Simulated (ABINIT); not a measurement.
# SnSe2 (P-3m1): G0W0 on several meshes in ABINIT

How does the mesh move the gap of SnSe2 (P-3m1)?

Calculated with ABINIT 10.8.3; LDA and many-body steps on it, plane waves.

This is a report of a sequence of runs, with most program output left out.

## Step 1: The structure

Symmetry: P-3m1, No. 164, trigonal system. The conventional cell has a = 3.811 Å, b = 3.811 Å, c = 6.136 Å, α = 90.00°, β = 90.00°, γ = 120.00°. Nearest to Sn lie 6 Se at 2.68 Å. Nearest to Se lie 3 Sn at 2.68 Å. Farther neighbours and most contacts between anions are not listed.

The cell and positions come from the Crystallography Open Database and are kept as given unless a step says otherwise.

## Step 2: Empty states on the mesh, 3×3×2 mesh, 469 bands

This step: ABINIT 10.8.3; DFT, LDA, plane waves, norm-conserving pseudopotentials.

The sums over transitions need many empty states on a uniform mesh; this step solves for them.

Contents of run.abi:

```
acell 3*1.0 Angstrom
rprim 
  3.810999999987 0.000000000003 0.000000000000
  -1.905499999996 3.300422813810 0.000000000000
  0.000000000000 0.000000000000 6.136000000000
ntypat 2
znucl 50 34
natom 3
typat 1 2 2
xred 
  0.000000000000 0.000000000000 0.000000000000
  0.333333333333 0.666666666667 0.249000000000
  0.666666666667 0.333333333333 0.751000000000
pp_dirpath "pseudos"
pseudos "Sn.upf, Se.upf"
ecut 48
ngkpt 3 3 2
nshiftk 1
shiftk 0 0 0
kptopt 1
chksymbreak 0
iscf -2
irdden 1
istwfk *1
nband 469
nbdbuf 42
tolwfr 1e-09
nstep 60
prtvol 0
indata_prefix "in"
outdata_prefix "out"
tmpdata_prefix "tmp"
```

Launch:

```
> OMP_NUM_THREADS=1 mpirun -n 6 abinit run.abi > log
```

Run time: 4.5 min. Hardware: 6 MPI ranks of Arm Neoverse V2, shared host; peak memory 1.1 GiB.

This step gave:

```yaml
gap: 0.8757 eV
k_of_the_valence_top: 0, 0, 0
k_of_the_conduction_bottom: 0, 0, 0
least_direct_gap: 0.8757 eV
k_points_computed: 6
lowest_point_of_the_top_converged_band_above_the_valence_top: 161.3167 eV
```

On this mesh the gap is 0.876 eV.

The density comes from a self-consistent run that is not shown.

## Step 3: Screening, 3×3×2 mesh, 112 bands, screening to 93.3 eV

The RPA dielectric matrix is built and inverted for each q.

This step: RPA screening on LDA, plane waves, norm-conserving pseudopotentials.

Changes to run.abi since step 2:

```diff
@@ -21,10 +21,11 @@
 chksymbreak 0
-iscf -2
-irdden 1
 istwfk *1
-nband 469
-nbdbuf 42
-tolwfr 1e-09
-nstep 60
-prtvol 0
+occopt 1
+irdwfk 1
+optdriver 3
+nband 112
+ecuteps 3.43
+inclvkb 2
+awtr 1
+symchi 1
 indata_prefix "in"
```

Launch:

```
> OMP_NUM_THREADS=1 mpirun -n 8 abinit run.abi > log
```

Run time: 19 s. Hardware: 8 MPI ranks; peak memory 2 GiB; 2.6 min of CPU time.

This step gave:

| Property | Result |
| --- | --- |
| ε∞ with local fields, on this mesh, along the program's q direction | 25.73 |
| the same without local fields | 29.20 |
| plasma frequency | 35.36 eV |
| plane waves in the screening matrix | 147 |

Local fields lower ε∞ by 12 %. On a Γ-centred mesh this coarse the value itself is usually too large, while a short band sum pulls it down.

## Step 4: 3×3×2

The self-energy is evaluated for the states that the input lists, and the levels follow from it, in one-shot runs by the linearised quasiparticle equation.

This step: G0W0 on LDA, plane waves, norm-conserving pseudopotentials.

Changes to run.abi since step 3:

```diff
@@ -24,8 +24,17 @@
 irdwfk 1
-optdriver 3
+optdriver 4
 nband 112
+gwcalctyp 0
+ecutsigx 48
+symsigma 1
+nkptgw 2
+kptgw 
+  0.0000000000 0.0000000000 0.0000000000
+  0.0000000000 0.0000000000 0.5000000000
+bdgw 
+  33 37
+  34 37
 ecuteps 3.43
-inclvkb 2
-awtr 1
-symchi 1
+irdscr 1
+ppmodel 1
 indata_prefix "in"
```

The job ended after 4.3 s (8 MPI ranks; peak memory 1.5 GiB; 33 s of CPU time).

This step gave:

```yaml
g0w0_gap_on_the_points_computed: 1.522 eV
starting_gap_on_the_mesh: 0.8757 eV
k_of_the_valence_top: 0, 0, 0
k_of_the_conduction_bottom: 0, 0, 0
z_at_the_valence_top: 0.79
z_at_the_conduction_bottom: 0.807
least_direct_g0w0_gap_on_the_computed_points: 1.522 eV
```

The gap on the mesh goes from 0.88 eV to 1.52 eV, a correction of +0.65 eV.

## Step 5: Empty states on the mesh, 3×3×4 mesh, 122 bands

This step: DFT, LDA, plane waves, norm-conserving pseudopotentials.

Changes to run.abi since step 4:

```diff
@@ -16,3 +16,3 @@
 ecut 48
-ngkpt 3 3 2
+ngkpt 3 3 4
 nshiftk 1
@@ -21,20 +21,10 @@
 chksymbreak 0
+iscf -2
+irdden 1
 istwfk *1
-occopt 1
-irdwfk 1
-optdriver 4
-nband 112
-gwcalctyp 0
-ecutsigx 48
-symsigma 1
-nkptgw 2
-kptgw 
-  0.0000000000 0.0000000000 0.0000000000
-  0.0000000000 0.0000000000 0.5000000000
-bdgw 
-  33 37
-  34 37
-ecuteps 3.43
-irdscr 1
-ppmodel 1
+nband 122
+nbdbuf 10
+tolwfr 1e-09
+nstep 60
+prtvol 0
 indata_prefix "in"
```

It took 52 s on 8 MPI ranks; peak memory 0.78 GiB.

Numbers from this step:

- gap: 0.8757 eV
- k of the valence top: 0, 0, 0
- k of the conduction bottom: 0, 0, 0
- least direct gap: 0.8757 eV
- k points computed: 10
- lowest point of the top converged band, above the valence top: 48.08 eV

On this mesh the gap is 0.876 eV.

## Step 6: Screening, 3×3×4 mesh, 112 bands, screening to 93.3 eV

This step: RPA screening on LDA, plane waves, norm-conserving pseudopotentials.

Changes to run.abi since step 5:

```diff
@@ -21,10 +21,11 @@
 chksymbreak 0
-iscf -2
-irdden 1
 istwfk *1
-nband 122
-nbdbuf 10
-tolwfr 1e-09
-nstep 60
-prtvol 0
+occopt 1
+irdwfk 1
+optdriver 3
+nband 112
+ecuteps 3.43
+inclvkb 2
+awtr 1
+symchi 1
 indata_prefix "in"
```

It took 46 s on 8 MPI ranks; peak memory 2.8 GiB.

Numbers from this step:

| Item | Value |
| --- | --- |
| ε∞ with local fields, on this mesh, along the program's q direction | 22.38 |
| the same without local fields | 25.23 |
| plasma frequency | 35.36 eV |
| plane waves in the screening matrix | 147 |

## Step 7: 3×3×4

This step: G0W0 on LDA, plane waves, norm-conserving pseudopotentials.

Changes to run.abi since step 6:

```diff
@@ -24,8 +24,17 @@
 irdwfk 1
-optdriver 3
+optdriver 4
 nband 112
+gwcalctyp 0
+ecutsigx 48
+symsigma 1
+nkptgw 2
+kptgw 
+  0.0000000000 0.0000000000 0.0000000000
+  0.0000000000 0.0000000000 0.5000000000
+bdgw 
+  33 37
+  34 37
 ecuteps 3.43
-inclvkb 2
-awtr 1
-symchi 1
+irdscr 1
+ppmodel 1
 indata_prefix "in"
```

It took 5.2 s on 8 MPI ranks; peak memory 1.9 GiB.

Numbers from this step:

```
G0W0 gap on the points computed              : 1.595 eV
starting gap on the mesh                     : 0.8757 eV
k of the valence top                         : 0, 0, 0
k of the conduction bottom                   : 0, 0, 0
Z at the valence top                         : 0.797
Z at the conduction bottom                   : 0.814
least direct G0W0 gap on the computed points : 1.595 eV
```

Against G0W0 in ABINIT (3×3×2 mesh, 112 bands, screening to 93.3 eV, Godby-Needs plasmon pole), the gap moves by +0.073 eV.

## Step 8: Empty states on the mesh, 6×6×4 mesh, 122 bands

This step: DFT, LDA, plane waves, norm-conserving pseudopotentials.

Changes to run.abi since step 7:

```diff
@@ -16,3 +16,3 @@
 ecut 48
-ngkpt 3 3 4
+ngkpt 6 6 4
 nshiftk 1
@@ -21,20 +21,10 @@
 chksymbreak 0
+iscf -2
+irdden 1
 istwfk *1
-occopt 1
-irdwfk 1
-optdriver 4
-nband 112
-gwcalctyp 0
-ecutsigx 48
-symsigma 1
-nkptgw 2
-kptgw 
-  0.0000000000 0.0000000000 0.0000000000
-  0.0000000000 0.0000000000 0.5000000000
-bdgw 
-  33 37
-  34 37
-ecuteps 3.43
-irdscr 1
-ppmodel 1
+nband 122
+nbdbuf 10
+tolwfr 1e-09
+nstep 60
+prtvol 0
 indata_prefix "in"
```

Wall time 79 s (8 MPI ranks); peak memory 1.1 GiB.

Numbers from this step:

```
gap                                                           : 0.6852 eV
k of the valence top                                          : 0, 0, 0
k of the conduction bottom                                    : 0.5, 0, 0.25
least direct gap                                              : 0.8757 eV
k points computed                                             : 24
lowest point of the top converged band, above the valence top : 48.08 eV
```

On this mesh the gap is 0.685 eV.

## Step 9: Screening, 6×6×4 mesh, 112 bands, screening to 93.3 eV

This step: RPA screening on LDA, plane waves, norm-conserving pseudopotentials.

Changes to run.abi since step 8:

```diff
@@ -21,10 +21,11 @@
 chksymbreak 0
-iscf -2
-irdden 1
 istwfk *1
-nband 122
-nbdbuf 10
-tolwfr 1e-09
-nstep 60
-prtvol 0
+occopt 1
+irdwfk 1
+optdriver 3
+nband 112
+ecuteps 3.43
+inclvkb 2
+awtr 1
+symchi 1
 indata_prefix "in"
```

Wall time 5.5 min (8 MPI ranks); peak memory 5.7 GiB; 44 min of CPU time.

This step gave:

```
ε∞ with local fields, on this mesh, along the program's q direction : 12.95
the same without local fields                                       : 14.85
plasma frequency                                                    : 35.36 eV
plane waves in the screening matrix                                 : 147
```

## Step 10: 6×6×4

This step: G0W0 on LDA, plane waves, norm-conserving pseudopotentials.

Changes to run.abi since step 9:

```diff
@@ -24,8 +24,23 @@
 irdwfk 1
-optdriver 3
+optdriver 4
 nband 112
+gwcalctyp 0
+ecutsigx 48
+symsigma 1
+nkptgw 5
+kptgw 
+  0.0000000000 0.0000000000 0.0000000000
+  0.5000000000 0.0000000000 0.2500000000
+  0.5000000000 0.0000000000 0.0000000000
+  0.0000000000 0.0000000000 0.5000000000
+  0.5000000000 0.0000000000 0.5000000000
+bdgw 
+  33 37
+  34 37
+  34 37
+  34 37
+  34 37
 ecuteps 3.43
-inclvkb 2
-awtr 1
-symchi 1
+irdscr 1
+ppmodel 1
 indata_prefix "in"
```

Run time: 26 s. Hardware: 8 MPI ranks; peak memory 3.9 GiB.

This step gave:

```yaml
g0w0_gap_on_the_mesh: 1.282 eV
starting_gap_on_the_mesh: 0.6852 eV
k_of_the_valence_top: 0, 0, 0
k_of_the_conduction_bottom: 0.5, 0, 0.25
least_direct_g0w0_gap_on_the_computed_points: 1.624 eV
```

Against G0W0 in ABINIT (3×3×2 mesh, 112 bands, screening to 93.3 eV, Godby-Needs plasmon pole), the gap moves by −0.240 eV.

## Step 11: Side by side

Times are wall times on 8 MPI ranks of Arm Neoverse V2, shared host, good to a factor of about two. A run's time includes the screening step that it read.

```csv
run,mesh,bands,screening cutoff (eV),DFT gap (eV),gap on the mesh (eV),direct (eV),ε∞ used,time
3×3×2,3×3×2,112,93.3,0.876,1.522,1.522,25.73,24 s
3×3×4,3×3×4,112,93.3,0.876,1.595,1.595,22.38,51 s
6×6×4,6×6×4,112,93.3,0.685,1.282,1.624,12.95,5.9 min
```

## Step 12: Outcome

| Quantity | Value |
| --- | --- |
| 3×3×2 | 1.522 eV |
| 3×3×4 | 1.595 eV |
| 6×6×4 | 1.282 eV |
| known limits | not at the basis limit; mesh may overstate the screening; no spin-orbit coupling; coarse k mesh |

What this shows: 3×3×4: +0.073 eV against 3×3×2. 6×6×4: −0.240 eV against 3×3×2, −0.190 eV of it in the start. Bands and cutoff are finite, so the gap is not at the basis limit. The miss can reach some tenths of an eV and take either sign; the mesh is an error of its own. A denser mesh or path gives a starting gap of 0.60 eV: the GW mesh misses a band edge, so its gaps are not the fundamental one. The 3×3×2 mesh is coarse for this cell, which bears on the long-range parts of exchange and screening. For the LDA start: The RPA ε∞ on this mesh reaches over 25; with a narrow direct gap a coarse mesh can overstate it, and the correction is then too small. The many-body steps are scalar-relativistic: spin-orbit coupling is not in them.

[Paths, hosts, dates, memory and timing lines, banners, echoed tables and standing remarks are left out of the program output.]

[Logs are printed without paths, hosts, clocks, repeated set-up lines and the standing remarks that a program may print on its own settings, such as how far it seeks lower states.]

[Runs of the session that timed out or met a known fault of the program may be left out.]

[Hosts, paths, dates, database ids (printed as entryN), source tags and the programs' standing remarks are cut or masked in the printed files.]

[G0W0 gaps are taken among the corrected bands and points alone; a level outside them can change the order at an edge.]

[Where the unnamed code stands beside ABINIT at settings called matched, ABINIT's density can come from a denser mesh and the files from another edition; pairs whose starting gaps differed by over 0.03 eV were left out, so agreement reads better than it is.]
